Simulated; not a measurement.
# From spin parameters to the magnetic ion

A crystal has the composition Sr2MSbO6, where M is a 3d element. A calculation (PBE+U, spin-orbit coupling in second variation) gives:

- S: 3/2
- g: 1.9711, 1.9712, 1.9717
- D, with anisotropic exchange: +0.0872 cm⁻¹ (+2.61 GHz)
- E: +707 MHz
- moment in its sphere: 2.49 μB

Q: Name the magnetic ion and its oxidation state.

The crystal is Sr2CrSbO6, space group C2/m. The spin sits on Cr, with 6 O at 2.03 Å round it. With the usual charges of the other elements M must be +3. High-spin ions of that charge with S = 3/2 are d3 and d7, Cr and Ni; the sign of the g shift picks Cr³⁺ d³. Low-spin ions are left aside. The shift is negative: in a shell less than half full the orbital moment opposes the spin.

Measured cost: 2.1 min on 2 threads of Arm Neoverse V1, shared host (SCF, magnetic anisotropy and fields at the nuclei, PBE+U, spin-polarised, Sr2CrSbO6, 10 atoms, k-mesh 4×4×4, cutoff 420 eV).

[Hosts, paths, dates, database ids (printed as entryN), source tags and the programs' standing remarks are cut or masked in the printed files.]
